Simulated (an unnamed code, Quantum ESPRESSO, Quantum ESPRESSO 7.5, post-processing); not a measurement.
**Al(111), 5 layers against a metal electrode**

How does the Fermi level of Al(111), 5 layers move as charge is added against a counter-electrode?

Main program and level: Quantum ESPRESSO 7.5; plane-wave DFT, PBE, GBRV ultrasoft pseudopotentials (geometry by the unnamed code with PAW datasets; geometry under PBE).

**What experiment says.**

“Properties of real metallic surfaces: Effects of density functional semilocality and van der Waals nonlocality” (2017, arxiv:1702.08515) quotes from earlier work for Al (clean (111) face): work function (clean (111) face) 4.32 eV.

Most raw output is cut from this account.

## (1) The structure

The cell holds 5 atoms: 5 Al. Its edges and angles: a = 2.864 Å, b = 2.864 Å, c = 24.353 Å, α = 90.0°, β = 90.0°, γ = 60.0°. It derives from Al. Vacuum lies along c.

Structure file:

```cif
data_structure
_symmetry_space_group_name_H-M 'P 1'
_symmetry_Int_Tables_number 1
_cell_length_a 2.8638
_cell_length_b 2.8638
_cell_length_c 24.3531
_cell_angle_alpha 90.000
_cell_angle_beta 90.000
_cell_angle_gamma 60.000
_cell_volume 172.97
loop_
_atom_site_label
_atom_site_type_symbol
_atom_site_fract_x
_atom_site_fract_y
_atom_site_fract_z
_atom_site_occupancy
Al1 Al 0.66667 0.66667 0.30797 1
Al2 Al 0.00000 0.00000 0.40398 1
Al3 Al 0.33333 0.33333 0.50000 1
Al4 Al 0.66667 0.66667 0.59602 1
Al5 Al 0.00000 0.00000 0.69203 1
```

## (2) Geometry from the unnamed code

The geometry comes first, from a plane-wave PAW code, so that the later runs on this slab share one structure.

Input file input.yaml:

```yaml
crystal:
  lattice:
    - [2.8637824638, 0.0, 0.0]
    - [1.4318912319, 2.4801083646, 0.0]
    - [0.0, 0.0, 24.3530743609]
  atoms:
    - { symbol: Al, position: [0.6666666667, 0.6666666667, 0.3079693302] }
    - { symbol: Al, position: [0.0, 0.0, 0.4039846651] }
    - { symbol: Al, position: [0.3333333333, 0.3333333333, 0.5] }
    - { symbol: Al, position: [0.6666666667, 0.6666666667, 0.5960153349] }
    - { symbol: Al, position: [0.0, 0.0, 0.6920306698] }
kpoints:
  mp_grid: { grid: [12, 12, 1] }
hamiltonian:
  xc: pbe
scf:
  occupations: { method: fermi_dirac, width: 0.1 }
  convergence: { dr2_threshold: 1.0e-08 }
efield:
  axis: 3
  dipole_correction: true
  ramp_position: 0.97
  ramp_width: 0.04
relax:
  f_tol: 0.01
  constraints: [{ sites: [0, 1, 2] }]
output:
  write_potential: true
  write_density: true
  volumetric_format: npy
```

Run with:

```bash
$ dft run input.yaml --threads 2 --pin off --max-ram 4096MiB --backend cpu --events-out ev --progress --plain --runs-dir out
```

Run time: 5.2 s. Hardware: 2 threads of Arm Neoverse V2, shared host; peak memory 0.35 GiB.

Relaxation path:

```csv
step,energy less that of the first step (eV),largest force component (eV/Å)
1,0.0000,0.0775
2,-0.0007,0.0242
3,-0.0007,0.0006
```

The atoms that moved most (Å):

```csv
atom,dx,dy,dz,length
Al5,0.000,0.000,0.014,0.014
Al4,0.000,0.000,-0.008,0.008
```

The relaxed structure:

```cif
data_structure
_symmetry_space_group_name_H-M 'P 1'
_symmetry_Int_Tables_number 1
_cell_length_a 2.8638
_cell_length_b 2.8638
_cell_length_c 24.3531
_cell_angle_alpha 90.000
_cell_angle_beta 90.000
_cell_angle_gamma 60.000
_cell_volume 172.97
loop_
_atom_site_label
_atom_site_type_symbol
_atom_site_fract_x
_atom_site_fract_y
_atom_site_fract_z
_atom_site_occupancy
Al1 Al 0.66667 0.66667 0.30797 1
Al2 Al 0.00000 0.00000 0.40398 1
Al3 Al 0.33333 0.33333 0.50000 1
Al4 Al 0.66667 0.66667 0.59567 1
Al5 Al 0.00000 0.00000 0.69263 1
```

 Held were the atoms numbered 1, 2 and 3; the forces quoted are those on the free ones.

Numbers from this step:

- free energy: -2686.8254 eV
- energy at zero smearing: -2686.7907 eV
- smearing term TS: 0.06927 eV
- Fermi energy: 1.695 eV
- symmetry operations: 6
- work function of the upper face: 4.116 eV
- work function of the lower face: 4.121 eV
- dipole along the normal: 2.09e-4 e·Å

## (3) SCF with pw.x: charge -0.0213 e

ESM with bc3 puts vacuum below and a metal electrode at the cell's upper end, z = c/2, which holds the counter charge and sets the zero of potential. tot_charge counts missing electrons, so a negative value adds electrons. The energies and forces that the log prints for charged cells are not used here.

Level of this step: plane-wave DFT, PBE, GBRV ultrasoft pseudopotentials (Quantum ESPRESSO 7.5).

Input file q0.in:

```
&control
  prefix = 'q0'
  outdir = './out'
  pseudo_dir = './pseudo'
  calculation = 'scf'
  tprnfor = .true.
/
&system
  ibrav = 0
  nat = 5
  ntyp = 1
  ecutwfc = 40
  ecutrho = 200
  occupations = 'smearing'
  smearing = 'mv'
  degauss = 0.02
  assume_isolated = 'esm'
  esm_bc = 'bc3'
  tot_charge = -0.0213
/
&electrons
  conv_thr = 1e-08
  mixing_beta = 0.4
  electron_maxstep = 120
  mixing_mode = 'local-TF'
/
ATOMIC_SPECIES
  Al  26.9815  al_pbe_v1.uspp.F.UPF
CELL_PARAMETERS angstrom
  2.86378246382125 0.00000000000000 0.00000000000000
  1.43189123191063 2.48010836458159 0.00000000000000
  0.00000000000000 0.00000000000000 24.35307436090000
ATOMIC_POSITIONS crystal
  Al  0.666666666667 0.666666666667 -0.130734373337
  Al  0.000000000000 0.000000000000 -0.034719038437
  Al  0.333333333333 0.333333333333 0.061296296463
  Al  0.666666666667 0.666666666667 0.156969526821
  Al  0.000000000000 -0.000000000000 0.253922105430
K_POINTS automatic
  12 12 1 0 0 0
```

Run with:

```bash
$ OMP_NUM_THREADS=1 mpirun -n 2 pw.x -nk 2 -in q0.in > q0.out
```

Read from the output:

- Fermi energy: -1.842 eV
- vacuum line at the lower end of the cell, over the Fermi level: 4.106 eV
- slope of the potential above: -0.5420 eV/Å
- vacuum line at the upper end of the cell, over the Fermi level: 1.842 eV

The potential energy, planar mean oscillates, so the rows of the table below give means over windows of 2.37 Å about each position, cut where the curve ends. Its maxima inside the range that stand out by 2 % of the span (Å: eV): -2.0: -0.486, 0.3: -0.462, 2.7: -0.543, 5.0: -0.376, 8.5: 3.60. Its minima: -3.2: -14.2, -0.8: -14.1, 1.5: -14.2, 3.8: -14.2, 6.2: -14.2.

Electrostatic potential energy of an electron; zero at the Fermi level. The potential energy, planar mean by z; means over each step:

```csv
z (Å),"potential energy, planar mean (eV)"
-10.99,4.11
-8.62,4.10
-6.26,4.02
-3.89,-4.75
-1.52,-6.78
0.85,-6.77
3.22,-6.77
5.59,-6.64
7.96,2.02
10.33,2.83
```

The run needed 39 iterations to bring the estimated error under 1e-08 Ry.

Inside the slab this potential holds the local part of the pseudopotentials, which can be repulsive at the nuclei; only its value in the vacuum has a meaning of its own.

Gauss's law asks for a slope of 180.95 q/A = -0.543 eV/Å in the gap; the run gives -0.542.

## (4) Self-consistent run: charge -0.0107 e

The charge is stepped; where the run before has converged, its density is the start.

q1.in, as its differences from the input of step 3:

```diff
@@ -1,3 +1,3 @@
 &control
-  prefix = 'q0'
+  prefix = 'q1'
   outdir = './out'
@@ -18,3 +18,3 @@
   esm_bc = 'bc3'
-  tot_charge = -0.0213
+  tot_charge = -0.0107
 /
@@ -25,2 +25,3 @@
   mixing_mode = 'local-TF'
+  startingpot = 'file'
 /
```

Run with:

```bash
$ cp -r out/q0.save out/q1.save
$ OMP_NUM_THREADS=1 mpirun -n 2 pw.x -nk 2 -in q1.in > q1.out
```

This step gave:

| Quantity | Value |
| --- | --- |
| Fermi energy | -2.954 eV |
| vacuum line at the lower end of the cell, over the Fermi level | 4.107 eV |
| slope of the potential above | -0.2723 eV/Å |
| vacuum line at the upper end of the cell, over the Fermi level | 2.954 eV |

The electrode's potential over the Fermi level goes from 1.842 to 2.954 eV, the far face's from 4.106 to 4.107 eV.

## (5) SCF with pw.x

q2.in, as its differences from the input of step 4:

```diff
@@ -1,3 +1,3 @@
 &control
-  prefix = 'q1'
+  prefix = 'q2'
   outdir = './out'
@@ -18,3 +18,3 @@
   esm_bc = 'bc3'
-  tot_charge = -0.0107
+  tot_charge = 0.0
 /
```

Run with:

```bash
$ cp -r out/q1.save out/q2.save
$ OMP_NUM_THREADS=1 mpirun -n 2 pw.x -nk 2 -in q2.in > q2.out
```

This step gave:

- Fermi energy: -4.102 eV
- vacuum line at the lower end of the cell, over the Fermi level: 4.113 eV
- slope of the potential above: 1.83e-4 eV/Å
- vacuum line at the upper end of the cell, over the Fermi level: 4.102 eV

The run needed 34 iterations to bring the estimated error under 1e-08 Ry.

The electrode's potential over the Fermi level goes from 2.954 to 4.102 eV, the far face's from 4.107 to 4.113 eV.

## (6) Ground state: charge 0.0107 e

q3.in, as its differences from the input of step 5:

```diff
@@ -1,3 +1,3 @@
 &control
-  prefix = 'q2'
+  prefix = 'q3'
   outdir = './out'
@@ -18,3 +18,3 @@
   esm_bc = 'bc3'
-  tot_charge = 0.0
+  tot_charge = 0.0107
 /
```

Run with:

```bash
$ cp -r out/q2.save out/q3.save
$ OMP_NUM_THREADS=1 mpirun -n 2 pw.x -nk 2 -in q3.in > q3.out
```

Numbers from this step:

* Fermi energy: -5.269 eV
* vacuum line at the lower end of the cell, over the Fermi level: 4.108 eV
* slope of the potential above: 0.2727 eV/Å
* vacuum line at the upper end of the cell, over the Fermi level: 5.270 eV

The electrode's potential over the Fermi level goes from 4.102 to 5.270 eV, the far face's from 4.113 to 4.108 eV.

## (7) SCF with pw.x: charge 0.0213 e

q4.in, as its differences from the input of step 6:

```diff
@@ -1,3 +1,3 @@
 &control
-  prefix = 'q3'
+  prefix = 'q4'
   outdir = './out'
@@ -18,3 +18,3 @@
   esm_bc = 'bc3'
-  tot_charge = 0.0107
+  tot_charge = 0.0213
 /
```

Run with:

```bash
$ cp -r out/q3.save out/q4.save
$ OMP_NUM_THREADS=1 mpirun -n 2 pw.x -nk 2 -in q4.in > q4.out
```

Read from the output:

```
Fermi energy                                                   : -6.442 eV
vacuum line at the lower end of the cell, over the Fermi level : 4.104 eV
slope of the potential above                                   : 0.5427 eV/Å
vacuum line at the upper end of the cell, over the Fermi level : 6.443 eV
```

The electrode's potential over the Fermi level goes from 5.270 to 6.443 eV, the far face's from 4.108 to 4.104 eV.

## (8) Ground state: charge 0.0426 e

q5.in, as its differences from the input of step 7:

```diff
@@ -1,3 +1,3 @@
 &control
-  prefix = 'q4'
+  prefix = 'q5'
   outdir = './out'
@@ -18,3 +18,3 @@
   esm_bc = 'bc3'
-  tot_charge = 0.0213
+  tot_charge = 0.0426
 /
```

Run with:

```bash
$ cp -r out/q4.save out/q5.save
$ OMP_NUM_THREADS=1 mpirun -n 2 pw.x -nk 2 -in q5.in > q5.out
```

Numbers from this step:

```
Fermi energy                                                   : -8.838 eV
vacuum line at the lower end of the cell, over the Fermi level : 4.100 eV
slope of the potential above                                   : 1.085 eV/Å
vacuum line at the upper end of the cell, over the Fermi level : 8.839 eV
```

The electrode's potential over the Fermi level goes from 6.443 to 8.839 eV, the far face's from 4.104 to 4.100 eV.

Gauss's law asks for a slope of 180.95 q/A = 1.085 eV/Å in the gap; the run gives 1.085.

Each curve counts from the Fermi level of its own run.

The potential energy (potential at -0.0213 e) oscillates, so the rows of the table below give means over windows of 2.37 Å about each position, cut where the curve ends. Its maxima inside the range that stand out by 2 % of the span (Å: eV): -2.0: -0.486, 0.3: -0.462, 2.7: -0.543, 5.0: -0.376, 8.5: 3.60. Its minima: -3.2: -14.2, -0.8: -14.1, 1.5: -14.2, 3.8: -14.2, 6.2: -14.2.

The runs together. Table of potential energy by z; means over each step:

```csv
z (Å),potential at -0.0213 e (eV),potential at -0.0107 e (eV),potential at 0 e (eV),potential at 0.0107 e (eV),potential at 0.0213 e (eV),potential at 0.0426 e (eV)
-10.99,4.11,4.11,4.11,4.11,4.10,4.10
-8.62,4.10,4.11,4.11,4.11,4.10,4.10
-6.26,4.02,4.02,4.03,4.03,4.02,4.02
-3.89,-4.75,-4.75,-4.74,-4.75,-4.75,-4.75
-1.52,-6.78,-6.78,-6.77,-6.78,-6.78,-6.78
0.85,-6.77,-6.77,-6.76,-6.77,-6.77,-6.77
3.22,-6.77,-6.77,-6.77,-6.77,-6.77,-6.77
5.59,-6.64,-6.64,-6.64,-6.65,-6.65,-6.65
7.96,2.02,2.12,2.22,2.33,2.45,2.71
10.33,2.83,3.45,4.10,4.76,5.44,6.84
```

## (9) Potential against charge, and the capacitance

Numbers from this step:

* mean capacitance (straight-line fit): 2.058 μF/cm²
* effective gap ε₀/C: 4.302 Å

The electrode's potential less the Fermi level by charge of the slab:

```csv
charge of the slab (1e13 e/cm²),electrode's potential less the Fermi level (eV)
-3.00,1.84
-1.51,2.95
0.00,4.10
1.51,5.27
3.00,6.44
6.00,8.84
```

Differential capacitance against charge of the slab:

```csv
charge of the slab (1e13 e/cm²),differential capacitance (μF/cm²)
-2.25,2.15
-0.75,2.10
0.75,2.07
2.25,2.04
4.50,2.01
```

## (10) Ground state: constant Fermi level -5.5 eV

GC-SCF turns the question round: the Fermi level is set (gcscf_mu, against the electrode) and the charge is found.

mu0.in, as its differences from the input of step 8:

```diff
@@ -1,3 +1,3 @@
 &control
-  prefix = 'q5'
+  prefix = 'mu0'
   outdir = './out'
@@ -18,10 +18,14 @@
   esm_bc = 'bc3'
-  tot_charge = 0.0426
+  lgcscf = .true.
+  gcscf_mu = -5.5
+  gcscf_conv_thr = 0.001
 /
 &electrons
-  conv_thr = 1e-08
-  mixing_beta = 0.4
-  electron_maxstep = 120
-  mixing_mode = 'local-TF'
-  startingpot = 'file'
+  conv_thr = 1e-09
+  mixing_beta = 0.2
+  electron_maxstep = 160
+  mixing_mode = 'TF'
+  diagonalization = 'rmm-davidson'
+  diago_rmm_conv = .false.
+  diago_full_acc = .true.
 /
```

Run with:

```bash
$ OMP_NUM_THREADS=1 mpirun -n 2 pw.x -nk 2 -in mu0.in > mu0.out
```

Read from the output:

| Property | Result |
| --- | --- |
| Fermi energy | -5.500 eV |
| charge found by GC-SCF | 0.01279 e |
| vacuum line at the lower end of the cell, over the Fermi level | 4.097 eV |
| slope of the potential above | 0.3261 eV/Å |
| vacuum line at the upper end of the cell, over the Fermi level | 5.500 eV |

The potential energy, planar mean oscillates, so the rows of the table below give means over windows of 2.37 Å about each position, cut where the curve ends. Its maxima inside the range that stand out by 2 % of the span (Å: eV): -2.0: -0.494, 0.3: -0.467, 2.7: -0.546, 5.0: -0.383. Its minima: -3.2: -14.2, -0.8: -14.2, 1.5: -14.2, 3.8: -14.2, 6.2: -14.2.

Electrostatic potential energy of an electron; zero at the Fermi level. Table of potential energy, planar mean by z; means over each step:

```csv
z (Å),"potential energy, planar mean (eV)"
-10.99,4.10
-8.62,4.10
-6.26,4.01
-3.89,-4.76
-1.52,-6.79
0.85,-6.77
3.22,-6.78
5.59,-6.65
7.96,2.36
10.33,4.90
```

Gauss's law asks for a slope of 180.95 q/A = 0.326 eV/Å in the gap; the run gives 0.326.

## (11) Self-consistent run: constant Fermi level -3.5 eV

mu1.in, as its differences from the input of step 10:

```diff
@@ -1,3 +1,3 @@
 &control
-  prefix = 'mu0'
+  prefix = 'mu1'
   outdir = './out'
@@ -19,3 +19,3 @@
   lgcscf = .true.
-  gcscf_mu = -5.5
+  gcscf_mu = -3.5
   gcscf_conv_thr = 0.001
```

Run with:

```bash
$ OMP_NUM_THREADS=1 mpirun -n 2 pw.x -nk 2 -in mu1.in > mu1.out
```

Read from the output:

```
Fermi energy                                                   : -3.500 eV
charge found by GC-SCF                                         : -0.005586 e
vacuum line at the lower end of the cell, over the Fermi level : 4.110 eV
slope of the potential above                                   : -0.1421 eV/Å
vacuum line at the upper end of the cell, over the Fermi level : 3.500 eV
```

Gauss's law asks for a slope of 180.95 q/A = -0.142 eV/Å in the gap; the run gives -0.142.

(Continued in part 2 of 2.)

[Logs are printed without paths, hosts, clocks, repeated set-up lines and the standing remarks that a program may print on its own settings, such as how far it seeks lower states.]

[Hosts, paths, dates, database ids (printed as entryN), source tags and the programs' standing remarks are cut or masked in the printed files.]

[Maps of the electrostatic potential energy from the unnamed code leave out the sawtooth potential of an applied field or a dipole correction, so their vacuum need not be flat; planar profiles and work functions include it.]
